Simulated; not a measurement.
# NbAgO3 (Pm-3m): the cell at rest

Task: relax NbAgO3 (Pm-3m) tightly.

Method: DFT PBEsol, scalar-relativistic, plane waves, PAW; PAW set soft_1.

## (1) Set-up

It takes space group Pm-3m (No. 221, cubic). Conventional cell: a = 4.024 Å, b = 4.024 Å, c = 4.024 Å, α = 90.00°, β = 90.00°, γ = 90.00°. Nb has 6 O at 2.01 Å nearest. Nearest to Ag lie 12 O at 2.85 Å. Nearest to O lie 2 Nb at 2.01 Å. Farther neighbours and most contacts between anions are not listed.

Structure file:

```cif
data_structure
_symmetry_space_group_name_H-M 'P 1'
_symmetry_Int_Tables_number 1
_cell_length_a 4.0240
_cell_length_b 4.0240
_cell_length_c 4.0240
_cell_angle_alpha 90.000
_cell_angle_beta 90.000
_cell_angle_gamma 90.000
_cell_volume 65.16
loop_
_atom_site_label
_atom_site_type_symbol
_atom_site_fract_x
_atom_site_fract_y
_atom_site_fract_z
_atom_site_occupancy
Nb1 Nb 0.00000 0.00000 0.00000 1
Ag2 Ag 0.50000 0.50000 0.50000 1
O3 O 0.50000 0.00000 0.00000 1
O4 O 0.00000 0.50000 0.00000 1
O5 O 0.00000 0.00000 0.50000 1
```

## (2) Probe on a coarse mesh

A quick single point on a coarse mesh tells whether the cell has a gap and how far it is from rest, which sets the k mesh and smearing that follow.

input.yaml reads:

```yaml
crystal:
  lattice:
    - [4.023986, 0.0, 0.0]
    - [0.0, 4.023986, 0.0]
    - [0.0, 0.0, 4.023986]
  atoms:
    - { symbol: Nb, position: [0.0, 0.0, 0.0] }
    - { symbol: Ag, position: [0.5, 0.5, 0.5] }
    - { symbol: O, position: [0.5, 0.0, 0.0] }
    - { symbol: O, position: [0.0, 0.5, 0.0] }
    - { symbol: O, position: [0.0, 0.0, 0.5] }
kpoints:
  mp_grid: { grid: [4, 4, 4] }
hamiltonian:
  xc: pbesol
  pseudopotentials: { kind: paw, paw: { folder: soft_1 }, xc_functional: pbe }
scf:
  occupations: { method: gaussian, width: 0.1 }
output:
  forces: true
  stress: true
  eigenvalues: true
```

Run with:

```
$ dft run input.yaml --threads 4 --pin off --max-ram 10240MiB --backend cpu --events-out ev --progress --plain --runs-dir out
```

Numbers of over 12 decimals in the logs are rounded to 6 here.

Output:

```text
Engine: dft, aarch64-unknown-linux-gnu
Pseudopotentials: kind: paw
Pseudopotential: Nb, paw, valence charge 13, recommended cutoff 420 eV (normal), soft_1/Nb.paw
Pseudopotential: Ag, paw, valence charge 19, recommended cutoff 420 eV (normal), soft_1/Ag.paw
Pseudopotential: O, paw, valence charge 6, recommended cutoff 420 eV (normal), soft_1/O.paw
Functional definition: PBEsol
[...]
k-point 0: bands = [... 21 lower, 8.4651, 8.7161, 8.7161, 8.7161, 11.2647, 11.2647, 11.2647, 11.3791, ... 1 higher]
  k-point 1: bands = [... 21 lower, 8.4355, 9.1867, 9.1980, 9.1980, 11.1917, 12.4996, 12.4996, 12.6452, ... 1 higher]
  k-point 2: bands = [... 21 lower, 8.4161, 9.5296, 9.5932, 9.5932, 11.1158, 13.5704, 13.5704, 14.5441, ... 1 higher]
  k-point 9: bands = [... 21 lower, 8.5074, 9.5040, 9.5040, 9.5040, 13.0971, 14.6461, 14.6461, 14.6461, ... 1 higher]
[key lines of the parts left out:]
SCF converged after 8 iterations
Free energy (F): -13701.696407 eV
Fermi energy:    10.459810 eV
P = ⅓ Tr σ = -10.2167 GPa (-102.167 kbar)
```

Wall time 0.52 s (4 threads of Arm Neoverse V2, shared host); peak memory 0.33 GiB; 1.6 s of CPU time.

A gap read on the k-mesh alone can miss the band edges.

Numbers from this step:

* pressure: -10.22 GPa
* gap on the k-mesh: 1.312 eV
* volume per atom: 13.03 Å³
* direct gap on mesh: 1.523 eV

The coarse mesh shows a gap of 1.31 eV and a pressure of -10.2 GPa.

## (3) Coarse relaxation

A rough relaxation comes first, because large forces or stress need no tight tolerances yet.

input.yaml: that of step 2 with these lines changed.

```diff
@@ -12,3 +12,3 @@
 kpoints:
-  mp_grid: { grid: [4, 4, 4] }
+  mp_grid: { grid: [6, 6, 6] }
 hamiltonian:
@@ -22 +22,6 @@
   eigenvalues: true
+relax:
+  adjacent_minimum: "off"
+  f_tol: 0.05
+  max_steps: 80
+  cell: { stress_tol: 0.5 }
```

Output:

```text
[...]
Crystal: 5 atoms, lattice volume = 65.158 Å³
Basis set: ecut = 420 eV, 1309 PW (Γ), exchange–correlation on 54×54×54 points (8 copies of the dense FFT grid, shifted against one another)
Bands: 30, of which v1, the nominal top of the filled ones, is band 25 counted from 1 (24 counted from 0)
Symmetry: 48 space group operations
[...]
k-points: 20 of 216
[...]
F+E_penalty+E_count = -13701.84013813 eV   max|allowed force component| = 6.916e-30 eV/Å   (the final SCF, on the basis selected at the relaxed cell)
  cell:  # Å, volume = 61.7656 Å³
    - [3.952898, 0, 0]
    - [0, 3.952898, 0.0]
    - [0, 0.0, 3.952898]
  atoms:
    - { symbol: Nb, position: [0, 0, 0] }
    - { symbol: Ag, position: [0.5, 0.5, 0.5] }
    - { symbol: O, position: [0.5, 0, 0] }
    - { symbol: O, position: [0, 0.5, 0] }
    - { symbol: O, position: [0, 0, 0.5] }
[key lines of the parts left out:]
SCF converged after 6 iterations
Free energy (F): -13701.840138 eV
Fermi energy:    11.383996 eV
P = ⅓ Tr σ = -0.4238 GPa (-4.238 kbar)
```

The job ended after 2.7 s (4 threads; peak memory 0.37 GiB).

Step by step:

| step | energy less that of the first step (eV) | largest force component (eV/Å) | pressure (GPa) | volume (Å³) |
| --- | --- | --- | --- | --- |
| 1 | 0.0000 | 0.0000 | -10.22 | 65.16 |
| 2 | -0.1199 | 0.0000 | 2.68 | 60.93 |
| 3 | -0.1240 | 0.0000 | -0.25 | 61.77 |
| 4* | -0.1180 | 0.0000 | -0.42 | 61.77 |

Relaxation steps marked * repeat the geometry before them on a plane-wave basis chosen anew for their cell, so energy and pressure can jump there.

Forces are held to the 48 operations that the run works with; a distortion that breaks them can't arise in this run.

| conventional cell, symmetrised | before | after | change |
| --- | --- | --- | --- |
| a (Å) | 4.024 | 3.953 | -1.8 % |
| b (Å) | 4.024 | 3.953 | -1.8 % |
| c (Å) | 4.024 | 3.953 | -1.8 % |
| volume (Å³/atom) | 13.03 | 12.35 | -5.2 % |

The relaxed structure:

```xyz
5
Lattice="3.9529 0.0000 0.0000 0.0000 3.9529 0.0000 0.0000 0.0000 3.9529" Properties=species:S:1:pos:R:3 pbc="T T T"
Nb    0.0000    0.0000    0.0000
Ag    1.9764    1.9764    1.9764
O     1.9764    0.0000    0.0000
O     0.0000    1.9764    0.0000
O     0.0000    0.0000    1.9764
```

Numbers from this step:

| Quantity | Value |
| --- | --- |
| pressure | -0.4238 GPa |
| gap on the k-mesh | 1.399 eV |
| volume per atom | 12.35 Å³ |
| direct gap on mesh | 1.577 eV |

In this step the volume went from 13.03 to 12.35 Å³/atom.

## (4) Bringing the structure to rest

Harmonic phonons are second derivatives at a point where the forces vanish, and they are wanted at zero stress, so atoms and cell are relaxed first.

input.yaml reads:

```yaml
crystal:
  lattice:
    - [3.9528976413, 0.0, 0.0]
    - [0.0, 3.9528976413, 0.0]
    - [0.0, 0.0, 3.9528976413]
  atoms:
    - { symbol: Nb, position: [0.0, 0.0, 0.0] }
    - { symbol: Ag, position: [0.5, 0.5, 0.5] }
    - { symbol: O, position: [0.5, 0.0, 0.0] }
    - { symbol: O, position: [0.0, 0.5, 0.0] }
    - { symbol: O, position: [0.0, 0.0, 0.5] }
kpoints:
  mp_grid: { grid: [8, 8, 8] }
hamiltonian:
  xc: pbesol
  pseudopotentials: { kind: paw, paw: { folder: soft_1 }, xc_functional: pbe }
scf:
  occupations: { method: gaussian, width: 0.02 }
output:
  forces: true
  stress: true
  eigenvalues: true
  write_density: true
  write_potential: true
  elf: true
  volumetric_format: npy
relax:
  adjacent_minimum: "off"
  f_tol: 0.005
  max_steps: 80
  cell: { stress_tol: 0.05 }
```

Output:

```text
[...]
Crystal: 5 atoms, lattice volume = 61.766 Å³
Basis set: ecut = 420 eV, 1213 PW (Γ), exchange–correlation on 54×54×54 points (8 copies of the dense FFT grid, shifted against one another)
Bands: 30, of which v1, the nominal top of the filled ones, is band 25 counted from 1 (24 counted from 0)
Symmetry: 48 space group operations
[...]
k-points: 35 of 512
[...]
SCF iter   1: F=—  HF=-13703.015919 eV  |F-HF|=—  |Δ(HF+E_count)|=         —  Δρ=8.29e-2  dr2=4.72e0  ethr=3.10e-3  ⟨swp⟩=5.9  Hψ=3725  notcnv=0
[...]
SCF iter   8: F=-13701.841599 eV  HF=-13701.841599 eV  |F-HF|=3.54e-9  |Δ(HF+E_count)|=   3.70e-7  Δρ=7.68e-6  dr2=3.85e-8  ethr=2.00e-10  ⟨swp⟩=13.1  Hψ=7271  notcnv=0
SCF 1 converged in 8 iterations: F = -13701.841599 eV  dr2 = 3.85e-8
[...]
relax step   1: F+E_penalty+E_count = -13701.84159885 eV  Δ(F+E_penalty+E_count) = +0.000e0 eV  max|allowed force component| = 7.005e-29 eV/Å  Δτ_max = 0.0000 Å  P = -0.425 GPa  Ω = 61.766 Å³  (8 SCF iters, dr2 threshold 1.00e-7 eV, accepted)
Crystal: 5 atoms, lattice volume = 61.621 Å³
[...]
SCF iter   6: F=-13701.842111 eV  HF=-13701.842111 eV  |F-HF|=2.55e-11  |Δ(HF+E_count)|=  5.58e-10  Δρ=6.55e-7  dr2=2.45e-10  ethr=2.79e-12  ⟨swp⟩=4.2  Hψ=5288  notcnv=0
SCF 2 converged in 6 iterations: F = -13701.842111 eV  dr2 = 2.45e-10
relax step   2: F+E_penalty+E_count = -13701.84211102 eV  Δ(F+E_penalty+E_count) = -5.122e-4 eV  max|allowed force component| = 3.813e-30 eV/Å  Δτ_max = 0.0000 Å  P = +0.073 GPa  Ω = 61.621 Å³  energy of the carried Pulay correction = +3.529e-4 eV  (6 SCF iters, dr2 threshold 4.51e-7 eV, accepted)
Crystal: 5 atoms, lattice volume = 61.642 Å³
[...]
SCF iter   6: F=-13701.842064 eV  HF=-13701.842064 eV  |F-HF|=1.82e-12  |Δ(HF+E_count)|=  3.27e-11  Δρ=1.28e-7  dr2=7.21e-12  ethr=1.00e-12  ⟨swp⟩=4.2  Hψ=4523  notcnv=0
SCF 3 converged in 6 iterations: F = -13701.842064 eV  dr2 = 7.21e-12
relax step   3: F+E_penalty+E_count = -13701.84206424 eV  Δ(F+E_penalty+E_count) = +4.678e-5 eV  max|allowed force component| = 1.018e-29 eV/Å  Δτ_max = 0.0000 Å  P = -0.000 GPa  Ω = 61.642 Å³  energy of the carried Pulay correction = +3.014e-4 eV  (6 SCF iters, accepted)
[...]
SCF iter   6: F=-13701.841628 eV  HF=-13701.841628 eV  |F-HF|=1.82e-12  |Δ(HF+E_count)|=  1.82e-12  Δρ=7.42e-8  dr2=1.13e-12  ethr=1.00e-12  ⟨swp⟩=4.0  Hψ=4364  notcnv=0
SCF 4 converged in 6 iterations: F = -13701.841628 eV  dr2 = 1.13e-12
relax step   4: F+E_penalty+E_count = -13701.84162768 eV  Δ(F+E_penalty+E_count) = +4.366e-4 eV  max|allowed force component| = 2.172e-29 eV/Å  Δτ_max = 0.0000 Å  P = -0.009 GPa  Ω = 61.642 Å³  stress off target by 9.30e-3 GPa  SCF on the basis re-selected at this cell (its energy is not comparable with the rows above)  (6 SCF iters)
[...]
SCF converged after 6 iterations
Free energy (F): -13701.841628 eV
[...]
Internal energy: -13701.841628 eV  (E = F + TS)
E sigma→0 (E₀):  -13701.841628 eV
Fermi energy:    11.419646 eV
[...]
--- Stress (GPa, compression-positive) ---
       -0.009302      -0.000000      -0.000000
       -0.000000      -0.009302      -0.000000
       -0.000000      -0.000000      -0.009302
  P = ⅓ Tr σ = -0.0093 GPa (-0.093 kbar)
--- Band table (eV; the first three rows and the last of 35) ---
  k-point 0: bands = [... 21 lower, 9.2286, 9.5980, 9.5980, 9.5980, 12.3014, 12.3014, 12.3014, 12.3728, ... 1 higher]
  k-point 1: bands = [... 21 lower, 9.4784, 9.6498, 9.6705, 9.6705, 12.2760, 12.7232, 12.7232, 12.7756, ... 1 higher]
  k-point 2: bands = [... 21 lower, 9.3595, 10.0838, 10.0998, 10.0998, 12.2134, 13.6170, 13.6170, 13.6968, ... 1 higher]
  k-point 34: bands = [... 21 lower, 9.4164, 10.3595, 10.3595, 10.3595, 14.0650, 15.9615, 15.9615, 15.9615, ... 1 higher]
--- Relaxed structure (3 steps of the walk, 3 accepted, 1 SCFs on fresh bases) ---
[...]
cell:  # Å, volume = 61.6421 Å³
    - [3.950262, 0, 0]
    - [0, 3.950262, 0.0]
    - [0, 0.0, 3.950262]
  atoms:
    - { symbol: Nb, position: [0, 0, 0] }
    - { symbol: Ag, position: [0.500000, 0.500000, 0.500000] }
    - { symbol: O, position: [0.500000, 0, 0] }
    - { symbol: O, position: [0, 0.500000, 0] }
    - { symbol: O, position: [0, 0, 0.500000] }
```

Run time: 4.2 s. Hardware: 4 threads; peak memory 0.41 GiB; 15 s of CPU time.

Little changed from the start: no atom moved by 0.005 Å and no cell edge by 0.1 %.

Numbers from this step:

```
pressure           : -0.009302 GPa
gap on the k-mesh  : 1.403 eV
volume per atom    : 12.33 Å³
direct gap on mesh : 1.580 eV
```

ELF in the ac plane at fractional y = 0.000, with atoms of Nb and O within 0.2 Å of it. It is the smooth field of the valence electrons, not physical close to the nuclei.

Ten even steps from '_' (0.02) to '@' (0.80), each cell a mean:
```
++%%%%--++@@%%**@@@@==++@@##
@@@@**::==@@@@@@@@%%----##@@
++==::..::**%%%%%%++....--++
====::....::====--..__..--==
@@@@##==..__________..++%%@@
%%@@@@##::__________--%%@@@@
==##@@%%--__________==%%@@**
##@@@@##::__________==%%@@%%
@@@@%%++..__________::**@@@@
**++==::__..::--::....::==++
==--..__::++##%%##==....::--
%%%%++..==%%@@@@@@##::::**%%
**%%%%--++@@@@##@@@@====@@%%
..**%%==**@@##==%%@@==++@@++
```
Columns run along a (4.0 Å), rows up along c (4.0 Å). Atoms in or near the plane, at fractional coordinates: Nb at (0.00, 0.00), O at (0.50, 0.00), O at (0.00, 0.50).

Electrostatic potential energy in the ac plane at fractional y = 0.000, with atoms of Nb and O within 0.2 Å of it. With pseudopotentials it is smooth inside the atoms' cores, unlike the true potential.

Ten even steps from '_' (-58 eV) to '@' (16 eV), each cell a mean:
```
____--**%%++==--==**%%++..__
..::==##%%%%**++**%%%%**--..
==++##%%@@@@@@@@@@@@@@%%**++
##%%%%@@@@@@@@@@@@@@@@@@%%%%
**##@@@@@@@@@@@@@@@@@@@@%%**
--==##@@@@@@@@@@@@@@@@@@**==
::--**@@@@@@@@@@@@@@@@@@++--
--==##@@@@@@@@@@@@@@@@@@**==
++**%%@@@@@@@@@@@@@@@@@@%%++
##%%%%@@@@@@@@@@@@@@@@@@%%%%
++**##%%@@@@@@@@@@@@@@%%##**
::--++##%%%%##**##@@%%##==--
____--**%%**==--==##%%++::__
____::++##++--::--**##==..__
```
Columns run along a (4.0 Å; values clipped at the 3rd and 97th percentile), rows up along c (4.0 Å). Atoms in or near the plane, at fractional coordinates: Nb at (0.00, 0.00), O at (0.50, 0.00), O at (0.00, 0.50).

Valence density in the ac plane at fractional y = 0.000, with atoms of Nb and O within 0.2 Å of it. It is the smooth field of the valence electrons, not physical close to the nuclei.

Values in e/Å³, 14 rows by 14 columns, each cell a mean:
```
5.0 4.7 2.7 1.1 1.0 2.4 4.9 6.2 4.3 1.7 0.8 1.4 3.5 4.9
4.0 3.2 1.6 0.6 0.6 1.2 2.2 2.8 2.0 0.9 0.5 0.8 2.1 3.5
1.7 1.2 0.6 0.3 0.3 0.4 0.6 0.7 0.6 0.4 0.3 0.3 0.8 1.4
1.0 0.8 0.4 0.2 0.1 0.2 0.2 0.2 0.2 0.2 0.2 0.3 0.5 0.8
2.1 1.5 0.7 0.3 0.1 0.1 0.1 0.1 0.1 0.1 0.2 0.4 0.9 1.7
5.5 3.7 1.3 0.4 0.1 0.1 0.0 0.0 0.1 0.1 0.2 0.6 2.0 4.3
8.0 5.3 1.8 0.5 0.2 0.1 0.0 0.0 0.0 0.1 0.2 0.7 2.8 6.2
6.3 4.2 1.5 0.4 0.1 0.1 0.0 0.0 0.0 0.1 0.2 0.6 2.2 4.9
3.0 2.1 0.9 0.3 0.1 0.1 0.1 0.1 0.1 0.1 0.2 0.4 1.2 2.4
1.1 0.9 0.4 0.2 0.1 0.1 0.1 0.2 0.1 0.1 0.1 0.3 0.6 1.0
1.3 0.9 0.5 0.2 0.2 0.3 0.4 0.5 0.4 0.3 0.2 0.3 0.6 1.1
3.2 2.5 1.2 0.5 0.4 0.9 1.5 1.8 1.3 0.7 0.4 0.6 1.6 2.7
5.0 4.5 2.5 0.9 0.9 2.1 4.2 5.3 3.7 1.5 0.8 1.2 3.2 4.7
4.7 5.0 3.2 1.3 1.1 3.0 6.3 8.0 5.5 2.1 1.0 1.7 4.0 5.0
```
Columns run along a (4.0 Å), rows up along c (4.0 Å). Atoms in or near the plane, at fractional coordinates: Nb at (0.00, 0.00), O at (0.50, 0.00), O at (0.00, 0.50).

In this step the volume went from 12.35 to 12.33 Å³/atom.

## (5) Relaxing to small forces for the phonons

Phonons need a cell at rest on their own settings, so the relaxation is repeated with tight tolerances on forces and stress on the k mesh and occupations of the first response run.

input.yaml, the sections that differ from step 4:

```yaml
crystal:
  lattice:
    - [3.9502618676, 0.0, 0.0]
    - [0.0, 3.9502618676, 0.0]
    - [0.0, 0.0, 3.9502618676]
  atoms:
    - { symbol: Nb, position: [0.0, 0.0, 0.0] }
    - { symbol: Ag, position: [0.5, 0.5, 0.5] }
    - { symbol: O, position: [0.5, 0.0, 0.0] }
    - { symbol: O, position: [0.0, 0.5, 0.0] }
    - { symbol: O, position: [0.0, 0.0, 0.5] }
scf:
  occupations: { method: fixed }
output:
  forces: true
  stress: true
  eigenvalues: true
relax:
  adjacent_minimum: "off"
  f_tol: 0.001
  max_steps: 60
  cell: { stress_tol: 0.01 }
# kpoints, hamiltonian: as in step 4
```

Output:

```text
[...]
Crystal: 5 atoms, lattice volume = 61.642 Å³
Basis set: ecut = 420 eV, 1213 PW (Γ), exchange–correlation on 54×54×54 points (8 copies of the dense FFT grid, shifted against one another)
Bands: 30, of which v1, the nominal top of the filled ones, is band 25 counted from 1 (24 counted from 0)
Symmetry: 48 space group operations
[...]
k-points: 35 of 512
[...]
--- Relaxed structure (1 steps of the walk, 1 accepted, 1 SCFs on fresh bases) ---
[...]
cell:  # Å, volume = 61.6421 Å³
    - [3.9502618676, 0.0, 0.0]
    - [0.0, 3.9502618676, 0.0]
    - [0.0, 0.0, 3.9502618676]
  atoms:
    - { symbol: Nb, position: [0.0, 0.0, 0.0] }
    - { symbol: Ag, position: [0.5, 0.5, 0.5] }
    - { symbol: O, position: [0.5, 0.0, 0.0] }
    - { symbol: O, position: [0.0, 0.5, 0.0] }
    - { symbol: O, position: [0.0, 0.0, 0.5] }
[key lines of the parts left out:]
SCF converged after 8 iterations
Free energy (F): -13701.841628 eV
Fermi energy:    10.717964 eV
P = ⅓ Tr σ = -0.0093 GPa (-0.093 kbar)
```

It took 2.3 s on 4 threads; peak memory 0.4 GiB.

Little changed from the start: no atom moved by 0.005 Å and no cell edge by 0.1 %.

Numbers from this step:

```
pressure : -0.009301 GPa
```

The forces vanish by symmetry and the pressure is -0.009 GPa, within the tolerances set. The cell now holds 12.33 Å³/atom.

## (6) What came out

```
space group after relaxation (within 0.01 Å) : Pm-3m
lattice constant a                           : 3.950 Å
lattice constant b                           : 3.950 Å
lattice constant c                           : 3.950 Å
volume per atom                              : 12.3 Å³
gap on the k-mesh                            : 1.40 eV
```

In words: The forces vanish by symmetry and the pressure is -0.009 GPa, within the tolerances set. The cell now holds 12.33 Å³/atom. The relaxation keeps the symmetry of its start, so it says nothing on stability against lower symmetry. The PAW files were made for PBE and serve the other functionals too.

[Logs are printed without paths, hosts, clocks, repeated set-up lines and the standing remarks that a program may print on its own settings, such as how far it seeks lower states.]

[Hosts, paths, dates, database ids (printed as entryN), source tags and the programs' standing remarks are cut or masked in the printed files.]
